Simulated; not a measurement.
# As (R-3m, 2 atoms in the cell): stress along the axis against strain, fitted and tested on a withheld row

The database entry behind the starting cell differs from later determinations by our own check (old inner coordinate), so it need not match the best structure at ambient conditions.

System: As (R-3m, 2 atoms in the cell), 2 As in the cell. From the study “As (R-3m, 2 atoms in the cell): modes against uniaxial strain along c”.

Method: DFT PBEsol, scalar-relativistic, plane waves, PAW; PAW set soft_1. Settings shared by all rows: cutoff 420 eV, 15×15×15 k-mesh. The PAW files were made for PBE; the program adapts parts of them to the functional of the run, but their partial waves stay those of PBE, an approximation that was not tested in this session. Only the zone centre was solved, so an instability at another wavevector cannot show here.

Stress is positive in compression; energies are extrapolated to zero smearing, and E0 is that at rest; the edges not held and the atoms are relaxed in each cell; all runs use 15×15×15 k points and Methfessel-Paxton smearing of 0.2 eV.

Computed values, one withheld:

```tsv
strain (%)	stress along the axis (GPa)
-4	2.481
-3	1.783
-2	1.131
-1	0.533
0	-0.006
1	-0.492
2	-0.904
3	-1.247
4	?
```

What stress along the axis should the row at strain = 4 % hold? Fit a suitable law to the other rows.

**Law.** Hooke's law makes the stress proportional to the strain at first, and higher-order elasticity bends the line, so a cubic is fitted; stress is positive in compression. In symbols, σ = c0 + c1 x + c2 x² + c3 x³, x in %, with stress along the axis in GPa.

**Fit.** Least squares on 8 rows gives c0 = -0.0089892, c1 = -0.51224, c2 = 0.030754 and c3 = 8.0051e-4.

```tsv
strain (%)	computed	fit	computed − fit
-4	2.481	2.4808	0.0002
-3	1.783	1.7829	0.0001
-2	1.131	1.1321	-0.0011
-1	0.533	0.5332	-0.0002
0	-0.006	-0.0090	0.0030
1	-0.492	-0.4897	-0.0023
2	-0.904	-0.9040	0.0000
3	-1.247	-1.2473	0.0003
```

The slope at zero strain gives a Young’s modulus of −100 c1 = 51.2 GPa along c.

**Prediction.** At strain = 4 % the law predicts -1.5147 GPa. The computed value is -1.519 GPa, 0.0043 below the prediction (0.3 % of it). The row lies beyond the fitted rows, so this is an extrapolation. The miss is 3.1 times the rms residual of the fit, 0.0014.

Wall times in the study that this comes from, which may hold more runs than are used here (PBEsol, As, 2 atoms, k-mesh 15×15×15, cutoff 420 eV), all on 4 threads of Intel Xeon at 2.50GHz (Skylake/Cascade Lake), shared host:

| run | runs | wall time |
| --- | --- | --- |
| cell relaxation | 10 | 24 s to 1.9 min each |
| DFPT phonons | 9 | 1.9 to 2.3 min each |

[Logs are printed without paths, hosts, clocks, repeated set-up lines and the standing remarks that a program may print on its own settings, such as how far it seeks lower states.]

[Hosts, paths, dates, database ids (printed as entryN), source tags and the programs' standing remarks are cut or masked in the printed files.]
